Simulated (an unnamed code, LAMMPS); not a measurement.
**Mg2+ triflate in dimethyl carbonate and dimethoxyethane at 300 K (230 atoms): a short ab initio trajectory**

Wanted: a short trajectory of Mg2+ triflate in dimethyl carbonate and dimethoxyethane at 300 K (230 atoms) with its pair distributions.

Program: the unnamed code. Level of theory: Kohn-Sham DFT, PBE+D3(BJ), PAW (set soft_2), plane waves. Results are calculated unless marked as measured.

## Step 1: The structure

The cell holds 230 atoms: 53 C, 47 O, 112 H, 4 S, 12 F and 2 Mg. Cell: a = 13.942 Å, b = 13.942 Å, c = 13.942 Å, α = 90.0°, β = 90.0°, γ = 90.0°. 7 dimethyl carbonate, 7 dimethoxyethane, 2 Mg2+, 4 triflate placed at random, at 1.17 g/cm³; overlaps pushed apart, then 10 ps at 550 K with divalent ions of Li, Roberts, Chakravorty and Merz (J. Chem. Theory Comput. 9, 2733 (2013)); MMFF94 bonds, angles, torsions, charges and radii (Halgren, J. Comput. Chem. 17, 490 (1996)) in harmonic and 12-6 forms; charges of ions scaled by 0.8. Snapshot after 30 ps at 300 K and fixed volume.

Limits known from the start: The network of contacts between molecules at the start is that of the classical potential that made the cell, and needn't be the one that DFT or experiment would give. The density was typed from a rule of thumb and may lie off the real one at this temperature. Sampling is at Γ alone, for a cell whose shortest periodic width is 14 Å.

## Step 2: The classical run that made the cell

A classical potential supplies the starting structure, since it reaches far longer times than DFT.

This step: classical MD, divalent ions of Li, Roberts, Chakravorty and Merz (J. Chem. Theory Comput. 9, 2733 (2013)); MMFF94 bonds, angles, torsions, charges and radii (Halgren, J. Comput. Chem. 17, 490 (1996)) in harmonic and 12-6 forms; charges of ions scaled by 0.8 (LAMMPS 22 Jul 2025 - Update 4).

Input file in.lmp:

```
# Mg2+ triflate in dimethyl carbonate and dimethoxyethane
units real
atom_style full
boundary p p p
bond_style harmonic
angle_style harmonic
dihedral_style opls
improper_style harmonic
special_bonds lj 0 0 0.5 coul 0 0 0.75
read_data data.lmp
neigh_modify delay 0 every 1 check yes one 4000
comm_modify cutoff 12.0
timestep 0.5
thermo_style custom step time temp pe press density
thermo_modify norm yes
# push overlapping molecules apart
pair_style soft 2.6
pair_coeff * * 0.0
variable a equal ramp(1,60)
fix ad all adapt 1 pair soft a * * v_a
velocity all create 550 504306 mom yes dist gaussian
fix lim all nve/limit 0.03
fix lan all langevin 550 550 50 504307 zero yes
thermo 1000
run 3000 post no
unfix ad
pair_style lj/cut/coul/long 9.0
pair_modify mix arithmetic tail yes
pair_coeff 1 1 0.0678 3.3680   # C
pair_coeff 2 2 0.0763 3.0430   # O
pair_coeff 3 3 0.0216 2.5400   # H
pair_coeff 4 4 0.0678 3.4070   # C
pair_coeff 5 5 0.0763 2.9870   # O
pair_coeff 6 6 0.0763 3.0960   # O
# [... 21 lines left out ...]
compute msd all msd com yes
thermo 7500
fix md all nvt temp 300 300 100
run 30000 post no
print "== T300: mean square displacement over the hold $(c_msd[4]:%.2f) A^2"
unfix md
uncompute msd
write_dump all custom T300.dump id type xs ys zs modify sort id
```

Run with:

```
$ lmp -in in.lmp -log none -nocite
```

Numbers of over 12 decimals in the logs are rounded to 6 here.

Output:

```text
LAMMPS (22 Jul 2025 - Update 4)
Reading data file ...
  orthogonal box = (0 0 0) to (13.94215 13.94215 13.94215)
  230 atoms
  orthogonal box = (0 0 0) to (13.94215 13.94215 13.94215)
  210 bonds
  349 angles
  253 dihedrals
  7 impropers
   Step          Time           Temp          PotEng         Press         Density
         0   0              550            0.72256788    -5170.2171      1.1679993
      1000   500            505.35082      2.1157969      14578.989      1.1679993
      2000   1000           476.97387      1.9891648      22571.042      1.1679993
      3000   1500           539.6701       1.8693059      22364.142      1.1679993
PPPM initialization ...
WARNING: System is not charge neutral, net charge = -0.00032
  G vector (1/distance) = 0.29300283
  grid = 8 8 8
  estimated relative force accuracy = 4.2002358e-05
[... 15 lines left out ...]
      2000   1000           518.41892     -0.092169354    4955.3012      1.1679993
   Step          Time           Temp          PotEng         Press         Density
      2000   1000           518.41892     -0.092169354    4955.3012      1.1679993
[... 5 lines left out ...]
   Step          Time           Temp          PotEng         Press         Density
[... 4 lines left out ...]
   Step          Time           Temp          PotEng         Press         Density
[... 2 lines left out ...]
     30000   29000          309.83169     -1.2851442      2052.2152      1.1679993
     37500   36500          300.53296     -1.2447822     -3118.3024      1.1679993
     45000   44000          324.10204     -1.2854478      101.96647      1.1679993
     47000   46000          270.81779     -1.2465348     -5267.7464      1.1679993
== T300: mean square displacement over the hold 16.09 A^2
```

The input also reads data.lmp (atoms, bonds and types; not printed here).

## Step 3: Single point at the start

The forces at the start show how far the geometry lies from a minimum of this functional.

Input file input.yaml:

```yaml
crystal:
  lattice:
    - [13.94215, 0.0, 0.0]
    - [0.0, 13.94215, 0.0]
    - [0.0, 0.0, 13.94215]
  atoms:
    - { symbol: C, position: [0.01705, 0.03176, 0.61928] }
    - { symbol: O, position: [0.11334, 0.03953, 0.64076] }
    - { symbol: C, position: [0.15147, 0.9393, 0.6487] }
    - { symbol: C, position: [0.163, 0.88901, 0.55149] }
    - { symbol: O, position: [0.21521, 0.79996, 0.55076] }
    - { symbol: C, position: [0.16756, 0.73414, 0.61611] }
    - { symbol: H, position: [0.97892, 0.97235, 0.65153] }
    - { symbol: H, position: [0.97592, 0.09593, 0.61785] }
    - { symbol: H, position: [0.02173, 0.01394, 0.54418] }
    - { symbol: H, position: [0.2201, 0.95134, 0.67786] }
    - { symbol: H, position: [0.1057, 0.90332, 0.69831] }
    - { symbol: H, position: [0.09503, 0.87739, 0.51269] }
    - { symbol: H, position: [0.1958, 0.93496, 0.50396] }
    - { symbol: H, position: [0.1767, 0.75457, 0.68975] }
    - { symbol: H, position: [0.08952, 0.73447, 0.58896] }
    - { symbol: H, position: [0.18701, 0.6566, 0.61471] }
    - { symbol: C, position: [0.32774, 0.63683, 0.19151] }
    - { symbol: O, position: [0.30909, 0.65039, 0.29097] }
    - { symbol: C, position: [0.24106, 0.72237, 0.30987] }
    - { symbol: C, position: [0.28968, 0.82449, 0.29302] }
    - { symbol: O, position: [0.28828, 0.84812, 0.19285] }
    - { symbol: C, position: [0.3368, 0.93951, 0.18062] }
    - { symbol: H, position: [0.26102, 0.63609, 0.14525] }
    - { symbol: H, position: [0.37855, 0.69141, 0.17009] }
    - { symbol: H, position: [0.35836, 0.56313, 0.18613] }
    - { symbol: H, position: [0.17492, 0.71332, 0.26713] }
    - { symbol: H, position: [0.21443, 0.71726, 0.38096] }
    - { symbol: H, position: [0.24252, 0.88187, 0.32747] }
    - { symbol: H, position: [0.3618, 0.82924, 0.32106] }
    - { symbol: H, position: [0.32152, 0.96482, 0.10486] }
    - { symbol: H, position: [0.30802, 0.99624, 0.22584] }
    - { symbol: H, position: [0.41556, 0.9349, 0.19415] }
    [... 192 atom lines left out ...]
    - { symbol: C, position: [0.41901, 0.07444, 0.42096] }
    - { symbol: F, position: [0.43941, 0.08337, 0.51807] }
    - { symbol: F, position: [0.48066, 0.00048, 0.39027] }
    - { symbol: F, position: [0.32967, 0.03451, 0.41624] }
    - { symbol: Mg, position: [0.27117, 0.32667, 0.86073] }
    - { symbol: Mg, position: [0.65622, 0.25468, 0.32099] }
kpoints:
  mp_grid: { grid: [1, 1, 1] }
hamiltonian:
  xc: pbe
  dispersion: d3bj
scf:
  occupations: { method: fixed }
output:
  forces: true
```

Run with:

```
$ dft run input.yaml --threads 4 --pin off --max-ram 8192MiB --backend cpu --events-out ev --progress --plain --runs-dir out
```

Output:

```text
Engine: dft, aarch64-unknown-linux-gnu
Pseudopotentials: kind: paw
Pseudopotential: C, paw, valence charge 4, recommended cutoff 420 eV (normal), C.paw
Pseudopotential: O, paw, valence charge 6, recommended cutoff 420 eV (normal), O.paw
Pseudopotential: H, paw, valence charge 1, recommended cutoff 420 eV (normal), H.paw
Pseudopotential: S, paw, valence charge 6, recommended cutoff 420 eV (normal), S.paw
Pseudopotential: F, paw, valence charge 7, recommended cutoff 420 eV (normal), F.paw
Pseudopotential: Mg, paw, valence charge 10, recommended cutoff 420 eV (normal), Mg.paw
[... 5 lines on functional and potentials left out ...]
Crystal: 230 atoms, lattice volume = 2710.125 Å³
Basis set: ecut = 420 eV, 52923 PW (Γ), exchange–correlation on 192×192×192 points (8 copies of the dense FFT grid, shifted against one another)
Bands: 597, of which v1, the nominal top of the filled ones, is band 367 counted from 1 (366 counted from 0)
Symmetry: 1 space group operations
Space group: P1 (ITA 1), of the structure as read, at distance tolerance 1.4e-4 Å
k-points: 1
[... 13 lines on functional and potentials left out ...]
Initial density: superposition of atomic densities (neutral atoms: chi_scale 0, normalization atom), corrected by the library's trained network
Initial wavefunctions: pseudopotential atomic-orbital guess
Functional: x = pbe(κ = 0.804, μ = 0.219515), c = pbe(β = 0.066725)
SCF iter   1: F=—  HF=-58889.972637 eV  |F-HF|=—  |Δ(HF+E_count)|=         —  Δρ=5.00e-3  dr2=9.33e-1  ethr=1.77e-3  ⟨swp⟩=4.0  Hψ=1974  notcnv=0  defer=227
preconditioner: auto → Resta (q_TF=auto, 2.195 Å⁻¹)  ε∞=2.4  [insulator: Δε(μ)=4.545 eV  Ē_g=15.843 eV  n_scr=460 (ndim 8)  ℏωp=18.5 eV  f_vac=0.310  ε∞_Penn≈2.4]
SCF iter   2: F=—  HF=-58889.745083 eV  |F-HF|=—  |Δ(HF+E_count)|=   2.28e-1  Δρ=2.58e-3  dr2=2.18e-1  ethr=1.27e-4  ⟨swp⟩=2.0  Hψ=916  notcnv=0  defer=228
SCF iter   3: F=—  HF=-58889.726640 eV  |F-HF|=—  |Δ(HF+E_count)|=   1.84e-2  Δρ=1.44e-3  dr2=7.54e-2  ethr=2.98e-5  ⟨swp⟩=3.0  Hψ=724  notcnv=0  defer=113
automatic band count: iteration 3 solves 482 bands in place of 597: the levels show a gap, and the empty bands left out lie too high to hold charge; the band table lists the bands solved (type scf.n_extra_bands for more)
SCF iter   4: F=—  HF=-58889.710448 eV  |F-HF|=—  |Δ(HF+E_count)|=   1.62e-2  Δρ=5.35e-4  dr2=1.09e-2  ethr=1.03e-5  ⟨swp⟩=3.0  Hψ=863  notcnv=0  defer=113
SCF iter   5: F=—  HF=-58889.708036 eV  |F-HF|=—  |Δ(HF+E_count)|=   2.41e-3  Δρ=2.87e-4  dr2=2.29e-3  ethr=1.48e-6  ⟨swp⟩=3.0  Hψ=733  notcnv=0  defer=113
SCF iter   6: F=—  HF=-58889.707620 eV  |F-HF|=—  |Δ(HF+E_count)|=   4.17e-4  Δρ=1.15e-4  dr2=3.30e-4  ethr=3.12e-7  ⟨swp⟩=2.0  Hψ=716  notcnv=0  defer=113
SCF iter   7: F=—  HF=-58889.707604 eV  |F-HF|=—  |Δ(HF+E_count)|=   1.56e-5  Δρ=3.39e-5  dr2=3.04e-5  ethr=4.50e-8  ⟨swp⟩=2.0  Hψ=714  notcnv=0  defer=112
SCF iter   8: F=—  HF=-58889.711683 eV  |F-HF|=—  |Δ(HF+E_count)|=   4.08e-3  Δρ=2.03e-5  dr2=9.86e-6  ethr=4.14e-9  ⟨swp⟩=3.0  Hψ=848  notcnv=0  defer=111
SCF iter   9: F=—  HF=-58889.711683 eV  |F-HF|=—  |Δ(HF+E_count)|=   8.51e-7  Δρ=5.36e-6  dr2=7.53e-7  ethr=1.34e-9  ⟨swp⟩=3.0  Hψ=716  notcnv=0  defer=111
SCF iter  10: F=—  HF=-58889.711683 eV  |F-HF|=—  |Δ(HF+E_count)|=   1.37e-7  Δρ=2.28e-6  dr2=1.43e-7  ethr=1.03e-10  ⟨swp⟩=3.0  Hψ=715  notcnv=0  defer=111
SCF iter  11: F=-58889.711683 eV  HF=-58889.711683 eV  |F-HF|=2.62e-8  |Δ(HF+E_count)|=   8.08e-9  Δρ=1.29e-6  dr2=4.19e-8  ethr=1.36e-11  ⟨swp⟩=4.0  Hψ=1558  notcnv=0
SCF 1 converged in 11 iterations: F = -58889.711683 eV  dr2 = 4.19e-8
  greatest PAW one-centre occupation: 1.000 electrons in one spin orbital (limit 2), on the Mg atom at site 229 (counted from 0), in its partial waves of l = 0
SCF converged after 11 iterations
Free energy (F): -58889.711683 eV
Harris-Foulkes:  -58889.711683 eV  (|F-HF|=2.62e-8)
Internal energy: -58889.711683 eV  (E = F + TS)
E sigma→0 (E₀):  -58889.711683 eV
Fermi energy:    -0.412750 eV
--- Per-component energies (eV) ---
  E_band       = -7314.211298
  E_kinetic    = 17706.633427
  E_local      = -80939.675056  (includes V_loc(G=0)·N_el)
  E_nonlocal   = 5057.930921
  E_hartree    = 32170.170235
  E_xc         = -8392.288204
  E_vxc        = -10483.362380  (∫ρ·V_xc dr)
  E_paw        = -18158.465252  (= ΣΔE_a)
  E_vpaw       = -2996.060617  (= ΣTr[D̂ρ^β])
  E_aug_tail   = -0.014695  (compensation charges beyond the density's cutoff)
  E_ewald      = -6323.213643
  E_disp       = -10.789415  (pairwise vdW)
  E_smearing   = -0.000000  (= −TS)
  E_closure    = -0.000000  (closes the sum)
  Σ components = -58889.711683   (vs F -58889.711683, Δ=0.00e0)
--- Forces (eV/Å), atoms counted from 1 ---
  atom   1  C     -0.35558174    -0.84071275    -2.40196120
  atom   2  O      1.78759824    -1.05862851     1.61554213
  atom   3  C     -0.45450210     1.77812645    -1.18261217
  atom   4  C     -1.45178358    -1.48887299     0.49896540
  atom   5  O      0.22417098    -0.25587179     1.01943085
  atom   6  C     -1.83406893    -0.35012402    -1.71702300
  atom   7  H     -0.29788597    -0.25066193     0.82217253
  atom   8  H     -0.27849579     1.27495846     0.75519171
  atom   9  H     -1.08559625    -0.38456685    -1.09245879
  atom  10  H      1.48903493    -0.06802972     0.76261730
  atom  11  H     -0.54201865    -0.69678826     0.64925543
  atom  12  H     -0.52304698    -0.27884565     0.54303432
  atom  13  H      1.87148026     1.65354604    -1.40622251
  atom  14  H     -0.21716483     0.44426325     0.76651357
[...]
atom 229  Mg    -0.59980025    -0.07851304    -0.01763806
  atom 230  Mg    -0.31358659    -0.62855868    -0.53007516
  max |Σ_I F_I| component: 1.13e-4 eV/Å
```

It took 41 s on 4 threads of Arm Neoverse V1, shared host; peak memory 3.8 GiB.

Reading the cycles: dr2 is the Hartree energy of the density residual (eV), the measure of convergence; HF is the Harris–Foulkes estimate of the energy, which meets the free energy F at convergence.

The run gave:

```yaml
free_energy: -58889.7117 eV
free_energy_per_atom: -256.0422 eV/atom
scf_cycles: 11
r_m_s_force_component: 0.9592 eV/Å
longest_force: 4.928 eV/Å
fermi_energy: -0.4127 eV
```

The r.m.s. force component of 0.96 eV/Å sets the starting point.

Length of the force by element:

| element | coordination | atoms | mean length of the force (eV/Å) | spread | least | most |
| --- | --- | --- | --- | --- | --- | --- |
| C | all | 53 | 1.93 | 0.822 | 0.557 | 4.08 |
| F | all | 12 | 1.43 | 0.440 | 0.713 | 2.11 |
| H | all | 112 | 1.08 | 0.532 | 0.193 | 3.30 |
| Mg | all | 2 | 0.743 | 0.137 | 0.605 | 0.88 |
| O | all | 47 | 1.75 | 0.851 | 0.329 | 4.93 |
| S | all | 4 | 2.73 | 0.803 | 1.76 | 3.93 |

(Part 1 of 3 ends here.)

[Logs are printed without paths, hosts, clocks, repeated set-up lines and the standing remarks that a program may print on its own settings, such as how far it seeks lower states.]

[Hosts, paths, dates, database ids (printed as entryN), source tags and the programs' standing remarks are cut or masked in the printed files.]

[The MMFF94 radii named for the starting cell were scaled by 0.96; in molecules described by MMFF94, hydrogen bound to N, O or S took a small fixed 12-6 site in their place.]
